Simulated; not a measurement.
# Angle-resolved view of monolayer SrIF, part 2 of 3

Wanted: the bands by layer, the work function or ionisation potential, and valence spectra of monolayer SrIF.

DFT, PBEsol, plane-wave PAW, default files, scalar-relativistic (the session's first sound run).

So far, gap on the k-mesh (eV): step 3 (relaxation) 4.48.

## 4. Bands by layer (continued)

Maxima picked by a test of local sharpness, so broad peaks and shoulders can be missing; peaks within 0.45 eV of a curve's cut are left out. Valence peaks, by row:

```csv
photon energy (eV),binding energy (eV),height (% of the maximum within 13 eV),main shell,its share (%)
21.2,4.237,31.15,F 2p,92.54
21.2,1.487,41.02,I 5p,96.42
21.2,0.6371,100,I 5p,97.08
21.2,0.0371,33,I 5p,97.39
150,22.49,21.23,F 2s,98.62
150,15.24,17.18,Sr 4p,86.19
150,10.74,8.875,I 5s,90.83
150,4.187,100,F 2p,99.23
150,1.487,7.72,I 5p,56.69
150,0.6371,16.19,I 5p,66.33
150,0.0371,4.677,I 5p,76.05
1254,22.49,23.81,F 2s,93.66
1254,15.24,101.1,Sr 4p,97.99
1254,10.74,28.3,I 5s,91.13
1254,4.237,10.83,F 2p,74.68
1254,1.487,41.44,I 5p,96.18
1254,0.6371,100,I 5p,97.81
1254,0.0371,33.02,I 5p,98.07
1487,22.49,21.18,F 2s,93.17
1487,15.24,96.34,Sr 4p,98.05
1487,10.74,28.48,I 5s,91.63
1487,4.237,8.439,F 2p,68.93
1487,1.487,41.4,I 5p,96.52
1487,0.6371,100,I 5p,98.07
1487,0.0371,33.02,I 5p,98.33
5415,22.49,10.48,F 2s,90.47
5415,15.24,59.8,Sr 4p,97.44
5415,10.74,40.81,I 5s,96.15
5415,1.487,41.39,I 5p,97.06
5415,0.6371,100,I 5p,98.6
5415,0.0371,32.93,I 5p,99.14
```

From the valence-band maximum. Table of planar mean, electrostatic potential by z:

```csv
z (Å),"planar mean, electrostatic potential (eV)"
0.0,6.71
0.5,6.71
1.0,6.71
1.5,6.71
2.0,6.71
2.5,6.71
3.0,6.71
3.5,6.71
4.0,6.71
4.5,6.70
5.0,6.68
5.5,6.56
6.0,6.02
6.5,3.65
7.0,0.706
7.5,0.259
8.0,-1.67
8.5,-3.75
9.0,-10.2
9.5,-5.35
10.0,-1.88
10.5,-3.82
11.0,-1.17
11.5,-7.71
12.0,-9.04
12.5,-2.56
13.0,-1.23
13.5,0.529
14.0,1.10
14.5,4.65
15.0,6.25
15.5,6.61
16.0,6.69
16.5,6.70
17.0,6.71
17.5,6.71
18.0,6.71
18.5,6.71
19.0,6.71
19.5,6.71
20.0,6.71
20.5,6.71
```

The intensity has structure finer than the step of the table below, so its rows give means over 2 eV, whole bins alone (the curve runs from -24.5 to 1.44 eV). Peaks (eV: height): F K -4.2: 99.9; F K, E along x -4.2: 88.0; F K, E along y -4.2: 88.0; F K, E along z -4.2: 124.

Shapes are the site's partial DOS without matrix elements, which overweights lines from ligand s bands. Table of intensity by emission energy less the core level's binding energy, zero at the valence-band maximum; means over each step; values in % of the unpolarised maximum:

```csv
emission energy less the core level's binding energy (eV),F K,"F K, E along x","F K, E along y","F K, E along z"
-22,0.0659,0.0686,0.0686,0.0606
-20,0.0884,0.0900,0.0900,0.0852
-18,0.166,0.169,0.169,0.158
-16,0.722,0.746,0.746,0.673
-14,0.512,0.523,0.523,0.488
-12,0.313,0.315,0.315,0.310
-10,0.494,0.496,0.496,0.489
-8,1.14,1.15,1.15,1.12
-6,8.60,9.19,9.19,7.41
-4,67.8,67.2,67.2,69.0
-2,6.15,6.25,6.25,5.95
0,1.93,1.71,1.71,2.37
```

Shapes are the site's partial DOS without matrix elements, which overweights lines from ligand s bands. Emission peaks, by row:

```csv
line,energy (eV),height (%)
F K,-4.187,100
"F K, E along x",-4.187,88.04
"F K, E along y",-4.187,88.04
"F K, E along z",-4.187,123.9
```

Recipe: projected DOS times atomic cross section and asymmetry factor (linear light, 0° from the polarisation), occupied states only, Fermi edge at 300 K, a Lorentzian width of 0.05 eV growing by 0.08 eV per eV of binding energy, and a resolution of 0.15 eV. Each atom is damped by exp[−depth/(λ cos θ)], θ = 30° from the normal, λ from the universal curve. Curves are cut 10 eV under the photon energy, above any shell that the free atom's threshold puts out of reach, or at the lower edge of the window: 9.6 eV at 21.2 eV, 24.5 eV at 150 eV, 24.5 eV at 1253.6 eV, 24.5 eV at 1486.7 eV and 24.5 eV at 5414.7 eV. A star in tables and legends marks shells that hold the states left over by the projection (1.1 % of the filled ones), a stand-in for orbitals that the files don't project on. Matrix elements of the solid and inelastic losses aren't modelled, nor non-dipole terms, which matter above 3 keV.

Share of each shell in the spectrum's area (%), by photon energy:

```csv
shell,21.2 eV,150 eV,1253.6 eV,1486.7 eV,5414.7 eV
I 5s,0.0,4.9,9.8,10.4,20.5
I 5p,65.7,3.7,21.1,22.2,29.1
Sr 4p,0.0,11.8,49.9,50.0,40.3
F 2s,0.0,23.1,15.6,14.5,9.1
F 2p,32.2,56.1,2.9,2.2,0.3
Sr 4d*,2.1,0.3,0.3,0.2,0.0
```

Regions along c: top from 11.6 to 17.4 Å, middle from 9.3 to 11.6 Å. The top region's edge passes close to a layer, so the weights are only a guide.

States with weight above 0.08 nearest the zero at M of the zone, within the window kept, -4.8 to 7.1 eV (levels that the program groups as degenerate share a row):

```csv
E (eV),"weight, total","weight, top","weight, middle"
-4.77,2.00,0.06,1.88
-3.85,2.00,0.07,1.86
-3.53,2.00,0.01,1.98
-1.71,2.00,0.98,0.04
-1.70,2.00,0.97,0.06
-0.57,2.00,0.93,0.14
5.10,2.00,0.89,0.22
6.61,2.00,0.61,0.77
7.05,2.00,0.62,0.75
```

States with weight above 0.08 nearest the zero at Γ of the zone, within the window kept, -4.8 to 7.1 eV (levels that the program groups as degenerate share a row):

```csv
E (eV),"weight, total","weight, top","weight, middle"
-4.62,1.00,0.07,0.86
-4.57,2.00,0.06,1.88
-4.30,1.00,0.04,0.92
-3.54,2.00,0.03,1.94
-1.26,1.00,0.47,0.06
-0.81,1.00,0.44,0.12
-0.08,2.00,0.99,0.03
-0.05,2.00,0.98,0.04
4.48,1.00,0.43,0.14
4.71,1.00,0.39,0.20
```

States with weight above 0.08 nearest the zero at X of the zone, within the window kept, -4.8 to 7.1 eV (levels that the program groups as degenerate share a row):

```csv
E (eV),"weight, total","weight, top","weight, middle"
-4.29,2.00,0.08,1.83
-4.15,2.00,0.05,1.91
-4.07,2.00,0.08,1.84
-1.92,2.00,0.93,0.14
-0.62,2.00,0.95,0.10
0.00,2.00,0.98,0.03
5.29,2.00,0.80,0.41
5.67,2.00,0.75,0.49
6.76,2.00,0.61,0.76
6.90,2.00,0.67,0.67
```

The largest force component on a free atom is 0.074 eV/Å. The relaxation held a dispersion term that this run leaves out, so the two needn't agree; the term doesn't enter the levels.

## 5. With spin–orbit coupling

This step: DFT, PBEsol, plane-wave PAW, default files, with spin-orbit coupling.

Spin–orbit coupling splits and shifts levels of heavy atoms, so the bands are solved again with spinors.

Input file input.yaml:

```yaml
crystal:
  lattice:
    - [4.1284458058, 0.0, 0.0]
    - [0.0, 4.1284458058, 0.0]
    - [0.0, 0.0, 20.8657549463]
  atoms:
    - { symbol: I, position: [0.0, 0.5, 0.6434056259] }
    - { symbol: Sr, position: [0.5, 0.0, 0.5646012442] }
    - { symbol: F, position: [0.0, 0.0, 0.5] }
    - { symbol: F, position: [0.5, 0.5, 0.5] }
    - { symbol: Sr, position: [0.0, 0.5, 0.4353987558] }
    - { symbol: I, position: [0.5, 0.0, 0.3565943741] }
kpoints:
  mp_grid: { grid: [6, 6, 1] }
  band_path:
    path: [[0.5, 0.5, 0.0], [0.0, 0.0, 0.0], [0.5, 0.0, 0.0], [0.5, 0.5, 0.0]]
    npoints: 20
scf:
  occupations: { method: fermi_dirac, width: 0.02 }
  n_extra_bands: 20
hamiltonian:
  xc: pbesol
  pseudopotentials: { kind: paw_fr }
output:
  forces: true
  write_potential: true
  volumetric_format: []
  fatbands: true
magnetization:
  noncollinear: true
  spin_orbit: true
```

Run with:

```bash
dft run input.yaml --threads 2 --pin off --max-ram 6144MiB --backend cpu --events-out ev --progress --plain --runs-dir out
```

Elapsed: 8.1 min, on 2 threads of Arm Neoverse V1, shared host; peak memory 2.3 GiB.

This step gave:

- free energy: -23468.5921 eV
- Fermi energy: 1.221 eV
- gap on the k-mesh: 4.197 eV
- gap on the path: 4.197 eV
- least direct gap on the path: 4.197 eV
- valence top on path: 0 eV
- ionisation potential, upper face: 6.421 eV
- upper vacuum level less the lowest empty level (Kohn–Sham affinity): 2.224 eV
- ionisation potential, lower face: 6.421 eV

The electronic bands at the labelled points (eV, zero at the valence-band maximum; v1 is the highest filled band, c1 the lowest empty one):

```csv
point,v4,v3,v2,v1
M,-0.78,-0.78,-0.78,-0.78
halfway,-0.85,-0.85,-0.76,-0.76
Γ,-0.03,-0.03,0.00,0.00
halfway,-0.22,-0.22,-0.17,-0.17
X,-0.15,-0.15,-0.15,-0.15
halfway,-0.78,-0.78,-0.67,-0.67
M,-0.78,-0.78,-0.78,-0.78
```

Side by side:

```csv
quantity,this run,base run,difference
"ionisation potential, upper face (eV)",6.4211,6.7095,-0.288
upper vacuum level less the lowest empty level (Kohn–Sham affinity) (eV),2.2241,2.2289,-0.00480
gap on the k-mesh (eV),4.1970,4.4806,-0.284
```

The two runs differ clearly in the gap on the k-mesh: 4.20 eV against 4.48 eV.

## 6. Before relaxation

This step: DFT, PBEsol, plane-wave PAW, default files, scalar-relativistic.

The unrelaxed cell shows how much of the result comes from relaxation.

Input file input.yaml:

```yaml
crystal:
  lattice:
    - [4.27610854, 0.0, 0.0]
    - [0.0, 4.27610854, 0.0]
    - [0.0, 0.0, 20.8657549463]
  atoms:
    - { symbol: I, position: [0.0, 0.5, 0.640559375] }
    - { symbol: Sr, position: [0.5, 0.0, 0.563610281] }
    - { symbol: F, position: [0.0, 0.0, 0.5] }
    - { symbol: F, position: [0.5, 0.5, 0.5] }
    - { symbol: Sr, position: [0.0, 0.5, 0.436389719] }
    - { symbol: I, position: [0.5, 0.0, 0.359440625] }
kpoints:
  mp_grid: { grid: [6, 6, 1] }
scf:
  occupations: { method: fermi_dirac, width: 0.02 }
  n_extra_bands: 11
hamiltonian:
  xc: pbesol
  pseudopotentials: { kind: paw }
output:
  forces: true
  write_potential: true
  volumetric_format: []
  efg: { contact_densities: true }
  dos:
    projected: true
    de: 0.05
    e_range: [-30, 12]
    method: { smearing: { sigma: 0.12, scheme: gaussian } }
  eigenstates:
    kpoints:
      - [0.5, 0.5, 0.0]
      - [0.475, 0.475, 0.0]
      - [0.45, 0.45, 0.0]
      - [0.425, 0.425, 0.0]
      - [0.4, 0.4, 0.0]
      - [0.375, 0.375, 0.0]
      # [... 40 more points ...]
      - [0.5, 0.42857143, 0.0]
      - [0.5, 0.46428571, 0.0]
    e_range: [-8.0, 6.0]
    unfold:
      supercell_matrix: [[1, 0, 0], [0, 1, 0], [0, 0, 1]]
      layers:
        axis: 3
        edges: [0.167739, 0.445623, 0.445723, 0.554277, 0.554377, 0.832261]
```

Run time: 30 s. Hardware: 2 threads; peak memory 0.84 GiB.

Numbers from this step:

```
free energy                                                         : -23461.4332 eV
Fermi energy                                                        : 0.6768 eV
gap on the k-mesh                                                   : 4.549 eV
share of occupied states in no projected shell                      : 0.0103 of the occupied states in the window
ionisation potential, upper face                                    : 6.831 eV
upper vacuum level less the lowest empty level (Kohn–Sham affinity) : 2.281 eV
ionisation potential, lower face                                    : 6.831 eV
```

A(k,E), total over k along the path and E. Zero: valence-band maximum.

Ten even steps from '_' (0.08 eV⁻¹) to '@' (5.95 eV⁻¹), each cell a mean:
```
####**++****####****##**++**##%%%%**++**%%@@**++++******####
----========**%%@@##**++++++**##%%@@%%**++==++******++==----
......::::--==++++++==========++++++++**********==::........
----------::::::--++==------======------------::::----------
__________________..::======--..____________________________
____________________________________________________________
____________________________________________________________
____________________________________________________________
____________________________________________________________
____________________________________________________________
____________________________________________________________
______________________......________________________________
................::==**######**================--::..........
------====++##@@@@%%**======**##**============++**++==------
++++**####**++--::::::::::::::::--==--::......::::==++**++++
====--::....______________________..::------------------====
____________________________________________________________
..................................______________............
####****++====================================++++******####
------==++**########**********######%%%%@@@@%%##**++==------
------::::::::::::::::::::::::::................::::::------
____________________________________________________________
```
Columns: k along the path (Å⁻¹) from 0 to 2.51; rows upwards: E (eV) from -5.40 to 7.14.

Peaks of A(k,E) at the labelled points: for each region the eleven nearest the zero at most, each over 6 % of that point's highest, and the highest may be left out; weight and spread sum the levels within three half widths or 0.3 eV, so near peaks share levels. Peaks of the spectral function, the first 40 of 52 rows:

```csv
point,weight on,E (eV),A (1/eV),weight near the peak,rms spread of levels (eV)
M,total,-4.42,3.493,2,0
M,total,-3.48,4.96,4,0.117
M,total,-1.42,6.517,4,0.017
M,total,-0.38,3.459,2,0
M,total,5.16,3.335,2,0
M,total,6.66,4.463,4,0.169
M,total,6.96,4.909,6,0.296
M,top,-1.42,3.126,1.943,0.017
M,top,-0.38,1.589,0.925,0
M,top,5.16,1.458,0.886,0
M,top,6.64,1.352,1.093,0.168
M,top,6.96,1.367,1.876,0.313
M,middle,-4.42,3.258,1.886,0
M,middle,-3.4,4.671,3.817,0.117
M,middle,5.18,0.42,0.228,0
M,middle,6.94,2.174,2.24,0.257
Γ,total,-4.2,5.449,4,0.129
Γ,total,-3.32,3.615,2,0
Γ,total,-0.96,2.228,2,0.217
Γ,total,-0.5,2.825,6,0.362
Γ,total,-0.04,6.671,5,0.201
Γ,total,4.64,3.531,3,0.17
Γ,total,5.52,2.535,3,0.394
Γ,total,5.94,2.856,4,0.347
Γ,total,6.34,3.929,4,0.315
Γ,total,6.84,3.194,6,0.402
Γ,top,-4.22,0.235,0.164,0.128
Γ,top,-0.96,1.017,0.907,0.217
Γ,top,-0.04,3.25,2.405,0.195
Γ,top,4.66,1.467,1.271,0.17
Γ,top,5.52,1.029,1.218,0.388
Γ,top,5.94,0.99,1.428,0.359
Γ,top,6.34,1.276,1.215,0.299
Γ,middle,-4.2,4.98,3.671,0.128
Γ,middle,-3.32,3.444,1.942,0
Γ,middle,4.62,0.579,0.45,0.162
Γ,middle,6.3,0.937,0.931,0.31
X,total,-3.86,8.678,6,0.067
X,total,-1.6,3.399,2,0
X,total,-0.4,3.928,4,0.208
```

Maxima picked by a test of local sharpness, so broad peaks and shoulders can be missing; peaks within 0.45 eV of a curve's cut are left out. Valence peaks, by row:

```csv
photon energy (eV),binding energy (eV),height (% of the maximum within 13 eV),main shell,its share (%)
21.2,3.901,52.65,F 2p,92.14
21.2,1.201,54.95,I 5p,96.31
21.2,0.4507,100,I 5p,97
40.8,22.15,6.377,F 2s,91.34
40.8,15.3,56.5,Sr 4p,97.5
40.8,3.851,100,F 2p,99.14
40.8,1.251,11.32,I 5p,75.43
40.8,0.4507,19.19,I 5p,81.68
1487,22.15,58.3,F 2s,96.01
1487,15.3,230.3,Sr 4p,98.72
1487,10.55,56.16,I 5s,96.31
1487,3.901,13.8,F 2p,69.88
1487,1.201,55.32,I 5p,96.87
1487,0.4507,100,I 5p,98.21
9252,22.15,20.95,F 2s,93.73
9252,15.3,99.78,Sr 4p,97.9
9252,10.55,100,I 5s,98.77
9252,1.201,48.27,I 5p,96.91
9252,0.4507,87,I 5p,98.56
```

(Part 2 of 3 ends here.)

[Logs are printed without paths, hosts, clocks, repeated set-up lines and the standing remarks that a program may print on its own settings, such as how far it seeks lower states.]

[Hosts, paths, dates, database ids (printed as entryN), source tags and the programs' standing remarks are cut or masked in the printed files.]

[Maps of the electrostatic potential energy from the program leave out the sawtooth potential of an applied field or a dipole correction, so their vacuum need not be flat; work functions include it.]
